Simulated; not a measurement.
## GdPd3: parallel and opposed starts

Aim: find out whether GdPd3 carries moments, and which collinear order costs least.

Method: PBE with U = 6 eV on Gd f; plane-wave spin-polarised DFT, collinear, PAW, self-consistent single point; PAW set soft_1.

The database entry behind the starting cell differs from later determinations by our own check (about 0.3 % short), so it need not match the best structure at ambient conditions.

## (1) Set-up

Symmetry: Pm-3m, No. 221, cubic system. The conventional cell has a = 4.080 Å, b = 4.080 Å, c = 4.080 Å, α = 90.00°, β = 90.00°, γ = 90.00°. Gd has 12 Pd at 2.88 Å nearest. Nearest to Pd lie 4 Gd at 2.88 Å and 8 Pd at 2.88 Å. Farther neighbours are not listed.

## (2) Order 1, typed as ferro +

The first start has every moment pointing the same way.

File input.yaml:

```yaml
crystal:
  lattice:
    - [4.08, 0.0, 0.0]
    - [0.0, 4.08, 0.0]
    - [0.0, 0.0, 4.08]
  atoms:
    - { symbol: Gd, position: [0.0, 0.0, 0.0], spin: 7.0 }
    - { symbol: Pd, position: [0.0, 0.5, 0.5] }
    - { symbol: Pd, position: [0.5, 0.0, 0.5] }
    - { symbol: Pd, position: [0.5, 0.5, 0.0] }
magnetization:
  spin_polarized: true
kpoints:
  mp_grid: { grid: [8, 8, 8] }
hamiltonian:
  xc: pbe
  hubbard:
    sites: [{ species: Gd, l: f, u_eff: 6.0 }]
    projectors: ortho-atomic
  pseudopotentials: { kind: paw, paw: { folder: soft_1 } }
scf:
  occupations: { method: fermi_dirac, width: 0.05 }
  lower_state_search: "off"
checkpoint:
  write: ground.run
  compress: false
  write_wavefunctions: false
  write_every: 100000
output:
  write_density: true
  write_potential: true
  elf: true
  volumetric_format: npy
```

Started as:

```bash
$ dft run input.yaml --threads 4 --pin off --max-ram 8192MiB --backend cpu --events-out ev --progress --plain --runs-dir out
```

Numbers of over 12 decimals in the logs are rounded to 6 here.

What it wrote:

```text
Engine: dft, x86_64-unknown-linux-gnu
Pseudopotentials: kind: paw
Pseudopotential: Gd, paw, valence charge 18, recommended cutoff 420 eV (normal), soft_1/Gd.paw
Pseudopotential: Pd, paw, valence charge 18, recommended cutoff 420 eV (normal), soft_1/Pd.paw
Functional definition: PBE
  parameter kappa = 0.804
  parameter beta = 0.066725
  exchange = pbe_x(kappa = kappa, mu = beta*pi^2/3)
  correlation = pbe_c(beta = beta)
Crystal: 4 atoms, lattice volume = 67.917 Å³
Basis set: ecut = 420 eV, 1357 PW (Γ)
Bands: 48, of which v1, the nominal top of the filled ones, is band 36 counted from 1 (35 counted from 0)
Symmetry: 48 space group operations
Space group: Pm-3m (ITA 221), of the structure as read, at distance tolerance 4.1e-5 Å
Magnetic group: BNS 221.92 (UNI 1594), of the structure as read, at distance tolerance 4.1e-5 Å
k-points: 35 of 512
Non-local potential: Gd, projectors of the file, l = 0: 3, l = 1: 2, l = 2: 2, l = 3: 3
Non-local potential: Pd, projectors of the file, l = 0: 2, l = 1: 2, l = 2: 2, l = 3: 1
PAW form: soft (Blöchl's): semilocal exchange-correlation on the pseudo side does not see the compensation charge
PAW one-centre angular grid: Gd, 590 points (default); XC on 64 Gauss nodes
PAW one-centre angular grid: Pd, 590 points (default); XC on 64 Gauss nodes
Initial density: superposition of atomic densities (chi_scale 0.1, normalization cell, long waves kept (reshape's long-wave potential 0.00 eV rms))
Starting moments: Σ|m| = 7 μB on 1 of 4 sites
Initial wavefunctions: pseudopotential atomic-orbital guess
Functional: x = pbe(κ = 0.804, μ = 0.219515), c = pbe(β = 0.066725)
SCF iter   1: F=—  HF=-30273.278671 eV  |F-HF|=—  |Δ(HF+E_count)|=         —  Δρ=5.68e-1 (↑2.94e-1 ↓5.68e-1)  dr2=7.22e2  dr2_m=1.99e1  M=1.505 μB ∫|m|=1.848 μB  β_m=0.30  ethr=3.10e-3  ⟨swp⟩=6.1  Hψ=11711  notcnv=0
preconditioner: auto → Kerker (q_TF=auto, 2.755 Å⁻¹)  [metal: Δε(μ)=0.018 eV  Ē_g=9.324 eV  σ=0.050 eV  W_gap=0.09  n_scr=26 (ndim 8)  ℏωp=30.6 eV  f_vac=0.000  D(μ)=7.39/eV (n_scr^D=92)]
spin=Collinear: Kerker preconditioning applied to the charge; magnetization (m = ρ↑ − ρ↓) channel mixes plain (no charge-response kernel on spin).
SCF iter   2: F=—  HF=-30333.015282 eV  |F-HF|=—  |Δ(HF+E_count)|=    5.97e1  Δρ=6.26e-1 (↑6.26e-1 ↓3.44e-1)  dr2=6.13e2  dr2_m=1.42e1  M=0.754 μB ∫|m|=0.808 μB  β_m=0.30  ethr=3.10e-3  ⟨swp⟩=9.6  Hψ=12003  notcnv=1  defer=202
SCF iter   3: F=—  HF=-30250.473447 eV  |F-HF|=—  |Δ(HF+E_count)|=    8.25e1  Δρ=3.12e-1 (↑1.51e-1 ↓3.12e-1)  dr2=1.48e1  dr2_m=3.29e1  M=6.463 μB ∫|m|=6.714 μB  β_m=1.00  ethr=3.10e-3  ⟨swp⟩=5.3  Hψ=9533  notcnv=0  defer=183
SCF iter   4: F=—  HF=-30243.893668 eV  |F-HF|=—  |Δ(HF+E_count)|=    6.58e0  Δρ=7.14e-2 (↑4.82e-2 ↓7.14e-2)  dr2=5.95e-1  dr2_m=2.10e0  M=7.101 μB ∫|m|=7.366 μB  β_m=1.00  ethr=3.10e-3  ⟨swp⟩=4.9  Hψ=8351  notcnv=0  defer=196
SCF iter   5: F=—  HF=-30247.384283 eV  |F-HF|=—  |Δ(HF+E_count)|=    3.49e0  Δρ=1.15e-2 (↑1.15e-2 ↓5.35e-3)  dr2=8.94e-2  dr2_m=1.68e-2  M=7.084 μB ∫|m|=7.305 μB  β_m=0.30  ethr=8.26e-4  ⟨swp⟩=2.9  Hψ=6337  notcnv=0  defer=200
Mixer restart at iter 5: flushing history
spin-set hold released at iteration 5 (site moments contracting): the magnetisation degrees of freedom join the quasi-Newton model from the next iteration; the mixer history was flushed
SCF iter   6: F=—  HF=-30251.070805 eV  |F-HF|=—  |Δ(HF+E_count)|=    3.69e0  Δρ=4.45e-3 (↑4.45e-3 ↓3.97e-3)  dr2=3.65e-2  dr2_m=1.09e-3  M=7.065 μB ∫|m|=7.309 μB  β_m=0.61  ethr=1.24e-4  ⟨swp⟩=4.1  Hψ=7049  notcnv=0  defer=215
SCF iter   7: F=—  HF=-30254.399430 eV  |F-HF|=—  |Δ(HF+E_count)|=    3.33e0  Δρ=4.12e-3 (↑2.51e-3 ↓4.12e-3)  dr2=2.48e-2  dr2_m=1.08e-3  M=7.033 μB ∫|m|=7.286 μB  β_m=0.55  ethr=5.06e-5  ⟨swp⟩=3.5  Hψ=7078  notcnv=0  defer=198
SCF iter   8: F=—  HF=-30254.388620 eV  |F-HF|=—  |Δ(HF+E_count)|=   1.08e-2  Δρ=1.83e-3 (↑1.64e-3 ↓1.83e-3)  dr2=1.17e-3  dr2_m=1.64e-3  M=7.030 μB ∫|m|=7.273 μB  β_m=0.66  ethr=3.45e-5  ⟨swp⟩=3.0  Hψ=6442  notcnv=0  defer=195
SCF iter   9: F=—  HF=-30254.389439 eV  |F-HF|=—  |Δ(HF+E_count)|=   8.18e-4  Δρ=7.73e-4 (↑6.25e-4 ↓7.73e-4)  dr2=5.05e-4  dr2_m=2.14e-4  M=7.030 μB ∫|m|=7.270 μB  β_m=0.83  ethr=1.62e-6  ⟨swp⟩=2.0  Hψ=4671  notcnv=0  defer=195
SCF iter  10: F=—  HF=-30254.389601 eV  |F-HF|=—  |Δ(HF+E_count)|=   1.62e-4  Δρ=2.22e-4 (↑2.22e-4 ↓1.85e-4)  dr2=1.01e-4  dr2_m=1.18e-6  M=7.030 μB ∫|m|=7.266 μB  β_m=0.83  ethr=7.01e-7  ⟨swp⟩=2.2  Hψ=4782  notcnv=0  defer=195
SCF iter  11: F=—  HF=-30254.389587 eV  |F-HF|=—  |Δ(HF+E_count)|=   1.38e-5  Δρ=7.42e-5 (↑6.90e-5 ↓7.42e-5)  dr2=1.92e-5  dr2_m=2.44e-7  M=7.030 μB ∫|m|=7.266 μB  β_m=0.92  ethr=1.41e-7  ⟨swp⟩=2.2  Hψ=4868  notcnv=0  defer=195
SCF iter  12: F=—  HF=-30254.389586 eV  |F-HF|=—  |Δ(HF+E_count)|=   9.79e-7  Δρ=1.85e-5 (↑1.84e-5 ↓1.85e-5)  dr2=1.62e-6  dr2_m=2.26e-8  M=7.030 μB ∫|m|=7.266 μB  β_m=0.96  ethr=2.66e-8  ⟨swp⟩=2.2  Hψ=4525  notcnv=0  defer=195
iter 13 met the thresholds in force, and the SCF goes on: an eigenvalue changes by 0.62 meV, over its tolerance of 0.50 meV (output.eigenvalues, Limitations)
SCF iter  13: F=-30254.389586 eV  HF=-30254.389586 eV  |F-HF|=3.57e-8  |Δ(HF+E_count)|=   3.26e-7  Δρ=3.72e-6 (↑3.72e-6 ↓2.95e-6)  dr2=5.10e-8  dr2_m=1.04e-9  M=7.030 μB ∫|m|=7.266 μB  β_m=0.98  ethr=1.39e-10  ⟨swp⟩=10.4  Hψ=14729  notcnv=0
SCF iter  14: F=-30254.389586 eV  HF=-30254.389586 eV  |F-HF|=1.16e-9  |Δ(HF+E_count)|=   9.97e-9  Δρ=8.13e-7 (↑7.16e-7 ↓8.13e-7)  dr2=2.07e-9  dr2_m=2.21e-11  M=7.030 μB ∫|m|=7.266 μB  ethr=7.08e-11  ⟨swp⟩=1.2  Hψ=8225  notcnv=0
SCF 1 converged in 14 iterations: F = -30254.389586 eV  dr2 = 2.07e-9
  greatest PAW one-centre occupation: 0.999 electrons in one spin orbital (limit 2), on the Pd atom at site 1 (counted from 0), in its partial waves of l = 0
SCF converged after 14 iterations
an eigenvalue changed by more than its tolerance at an iteration that met the thresholds in force, so the SCF went on 1 time: the last check found none over its tolerance
Magnetization: 7.0300 μB (39.5150 up, 32.4850 down)
Absolute magnetization: 7.2656 μB (∫|ρ↑−ρ↓|, with the PAW one-centre terms)
Spin contamination: 0.0416 ħ² per cell (⟨S²⟩ above its minimum at these occupations)
Per-site moments (μB) at R_I (Å): [(7.022040, 1.190061), (-0.035598, 1.190061), (-0.035598, 1.190061), (-0.035598, 1.190061)]
Free energy (F): -30254.389586 eV
Harris-Foulkes:  -30254.389586 eV  (|F-HF|=1.16e-9)
Internal energy: -30254.376499 eV  (E = F + TS)
E sigma→0 (E₀):  -30254.383042 eV
Entropy (-TS):   -0.013087 eV (-3.272 meV/atom)
Fermi energy:    18.651761 eV
--- Per-component energies (eV) ---
  E_band       = -393.859529
  E_kinetic    = 1716.052982
  E_local      = -7536.787603  (includes V_loc(G=0)·N_el)
  E_nonlocal   = 1557.833006
  E_hartree    = 3071.992653
  E_xc         = -636.773132
  E_vxc        = -749.161332  (∫ρ·V_xc dr)
  E_hubbard    = 0.194874  (on-site DFT+U / exact-exchange correction)
  E_vhub       = -20.774929  (the Hubbard potential's part of the band-sum identity)
  E_paw        = -17941.298855  (= ΣΔE_a)
  E_vpaw       = -1505.006119  (= ΣTr[D̂ρ^β])
  E_aug_tail   = 0.000683  (compensation charges beyond the density's cutoff)
  E_ewald      = -10485.591104
  E_smearing   = -0.013087  (= −TS)
  E_closure    = 0.000000  (closes the sum)
  Σ components = -30254.389586   (vs F -30254.389586, Δ=0.00e0)
--- Band table (eV; the first three rows and the last of 70) ---
  k-point 0 ↑: bands = [... 32 lower, 16.3826, 17.6977, 17.6977, 18.2106, 18.6747, 18.6747, 18.6747, 22.2470, ... 8 higher]
  k-point 1 ↑: bands = [... 32 lower, 16.4537, 17.6072, 17.7152, 18.1132, 18.3785, 18.3785, 18.6750, 21.1021, ... 8 higher]
  k-point 2 ↑: bands = [... 32 lower, 16.6335, 17.3685, 17.6989, 17.6989, 17.7207, 17.8673, 18.6758, 19.5419, ... 8 higher]
  k-point 34 ↓: bands = [... 32 lower, 21.2013, 21.2013, 21.2013, 21.5750, 21.5750, 21.5750, 22.7200, 22.7200, ... 8 higher]
Occupation matrices written to <dir>
```

Wall time 7.1 s (4 threads of Intel Xeon at 2.70GHz, shared host); peak memory 0.54 GiB.

The column dr2 measures how far the density is from self-consistency, as an energy; F and HF (Harris–Foulkes) agree once it is small.

Site moment by atom:

| atom | site moment (μB) |
| --- | --- |
| Gd1 | 7.02 |
| Pd2 | -0.04 |
| Pd3 | -0.04 |
| Pd4 | -0.04 |

The run ends ferromagnetic, with moments up to 7.02 μB.

Spin density in the ac plane at fractional y = 0.000, with atoms of Gd and Pd within 0.2 Å of it.

Ten even steps from '0' (0 e/Å³) to '9' (15 e/Å³), each cell a mean:
```
74000000000015
21000000000001
00000000000000
00000000000000
00000000000000
00000000000000
00000000000000
00000000000000
00000000000000
00000000000000
00000000000000
10000000000000
53000000000014
95100000000027
```
Columns run along a (4.1 Å), rows up along c (4.1 Å). Atoms in or near the plane, at fractional coordinates: Gd at (0.00, 0.00), Pd at (0.50, 0.50).

Valence density in the ac plane at fractional y = 0.000, with atoms of Gd and Pd within 0.2 Å of it. It is the smooth field of the valence electrons, not physical close to the nuclei.

Values in e/Å³, 14 rows by 14 columns, each cell a mean:
```
12  9  3  1  0  0  0  0  0  0  0  1  5 10
 6  5  2  1  0  0  0  0  0  0  0  1  3  5
 2  1  1  0  0  0  0  0  0  0  0  0  1  1
 0  0  0  0  0  1  1  1  1  0  0  0  0  0
 0  0  0  0  1  2  4  5  3  2  0  0  0  0
 0  0  0  0  1  4 10 11  8  3  1  0  0  0
 0  0  0  0  2  7 14 16 11  5  1  0  0  0
 0  0  0  0  2  6 12 14 10  4  1  0  0  0
 0  0  0  0  1  2  6  7  4  2  1  0  0  0
 0  0  0  0  0  1  2  2  1  1  0  0  0  0
 1  1  0  0  0  0  0  0  0  0  0  0  1  1
 4  3  1  0  0  0  0  0  0  0  0  1  2  3
11  8  3  1  0  0  0  0  0  0  0  1  5  9
15 11  4  1  0  0  0  0  0  0  0  2  6 12
```
Columns run along a (4.1 Å), rows up along c (4.1 Å). Atoms in or near the plane, at fractional coordinates: Gd at (0.00, 0.00), Pd at (0.50, 0.50).

ELF in the ac plane at fractional y = 0.000, with atoms of Gd and Pd within 0.2 Å of it. It is the smooth field of the valence electrons, not physical close to the nuclei.

Ten even steps from '_' (0.10) to '@' (0.77), each cell a mean:
```
==%%@@**____....____::##@@**
@@@@%%==____..::..__..++@@@@
%%##==..__..::::::..__..++##
--::____..::------::..__..::
______..--++++==++==::..____
__....::==++--::==++--::..__
....::::====::..::==--::::..
......::====::::--++--::....
____....--++====++++::..____
______..::--======--..______
##**::__....::::::..__..==**
@@@@##::__....::..____==%%@@
**%%@@**____......__::##@@%%
__**@@##____....____--%%@@==
```
Columns run along a (4.1 Å), rows up along c (4.1 Å). Atoms in or near the plane, at fractional coordinates: Gd at (0.00, 0.00), Pd at (0.50, 0.50).

## (3) Order 2, typed as antiferro q=(0,1/2,1/2) +−

Wavevectors q are in fractions of the reciprocal vectors of the first cell as typed.

Now an order with opposed moments, at the same cutoff and smearing.

This order needs a doubled cell of 8 atoms.

input.yaml, the sections that differ from step 2:

```yaml
crystal:
  lattice:
    - [4.08, 0.0, 0.0]
    - [0.0, 8.16, 0.0]
    - [0.0, 4.08, 4.08]
  atoms:
    - { symbol: Gd, position: [0.0, 0.0, 0.0], spin: 7.0 }
    - { symbol: Gd, position: [0.0, 0.5, 0.0], spin: -7.0 }
    - { symbol: Pd, position: [0.0, 0.0, 0.5] }
    - { symbol: Pd, position: [0.0, 0.5, 0.5] }
    - { symbol: Pd, position: [0.5, 0.75, 0.5] }
    - { symbol: Pd, position: [0.5, 0.25, 0.5] }
    - { symbol: Pd, position: [0.5, 0.25, 0.0] }
    - { symbol: Pd, position: [0.5, 0.75, 0.0] }
kpoints:
  mp_grid: { grid: [8, 4, 8] }
# magnetization, hamiltonian, scf, checkpoint: as in step 2
# output: removed
```

What it wrote:

```text
[...]
Crystal: 8 atoms, lattice volume = 135.835 Å³
Basis set: ecut = 420 eV, 2665 PW (Γ)
Bands: 95, of which v1, the nominal top of the filled ones, is band 72 counted from 1 (71 counted from 0)
Symmetry: 16 space group operations
[...]
k-points: 45 of 256
[...]
Starting moments: Σ|m| = 14 μB on 2 of 8 sites
Starting magnetic order: antiferromagnet; a translation exchanges its spin sublattices: spin-degenerate at every k-point
[...]
SCF iter   1: F=—  HF=-60546.690404 eV  |F-HF|=—  |Δ(HF+E_count)|=         —  Δρ=4.53e-1 (↑4.53e-1 ↓4.53e-1)  dr2=1.45e3  dr2_m=4.00e1  M=0.000 μB ∫|m|=3.357 μB  β_m=0.30  ethr=3.10e-3  ⟨swp⟩=5.7  Hψ=13792  notcnv=0  defer=183
[...]
SCF iter  15: F=-60508.787286 eV  HF=-60508.787286 eV  |F-HF|=3.83e-9  |Δ(HF+E_count)|=   2.53e-8  Δρ=8.72e-7 (↑8.72e-7 ↓8.72e-7)  dr2=5.87e-9  dr2_m=1.44e-11  M=0.000 μB ∫|m|=14.409 μB  ethr=6.94e-11  ⟨swp⟩=12.5  Hψ=21006  notcnv=0
SCF 1 converged in 15 iterations: F = -60508.787286 eV  dr2 = 5.87e-9
[...]
SCF converged after 15 iterations
Magnetization: 0.0000 μB (72.0000 up, 72.0000 down)
Absolute magnetization: 14.4138 μB (∫|ρ↑−ρ↓|, with the PAW one-centre terms)
[...]
Per-site moments (μB) at R_I (Å): [(7.030701, 1.190061), (-7.030701, 1.190061), (-5.935494594267603e-17, 1.190061), (5.935494594267603e-17, 1.190061), (-4.678386180732527e-16, 1.190061), (4.678386180732526e-16, 1.190061), (-2.0367021054493607e-16, 1.190061), (1.8337124141360505e-16, 1.190061)]
Free energy (F): -60508.787286 eV
[...]
Internal energy: -60508.766516 eV  (E = F + TS)
E sigma→0 (E₀):  -60508.776901 eV
Entropy (-TS):   -0.020770 eV (-2.596 meV/atom)
Fermi energy:    18.650212 eV
[...]
Occupation matrices written to <dir>
```

Elapsed: 20 s, on 4 threads; peak memory 1.2 GiB.

Site moment by atom:

| atom | site moment (μB) |
| --- | --- |
| Gd1 | 7.03 |
| Gd2 | -7.03 |
| Pd3 | 0.00 |
| Pd4 | 0.00 |
| Pd5 | 0.00 |
| Pd6 | 0.00 |
| Pd7 | 0.00 |
| Pd8 | 0.00 |

The run ends antiferromagnetic, with moments up to 7.03 μB, 1.01 meV an atom below the first run in free energy.

(Part 1 of 2 ends here.)

[Logs and program files are shortened in this print: banners, set-up blocks, solver, clock and traceback lines can be left out without a mark of their own.]

[Logs are printed without paths, hosts, clocks, repeated set-up lines and the standing remarks that a program may print on its own settings, such as how far it seeks lower states.]

[Hosts, paths, dates, database ids (printed as entryN), source tags and the programs' standing remarks are cut or masked in the printed files.]

[Where a cell is said to come from a database of computed structures, the database is the Materials Project.]
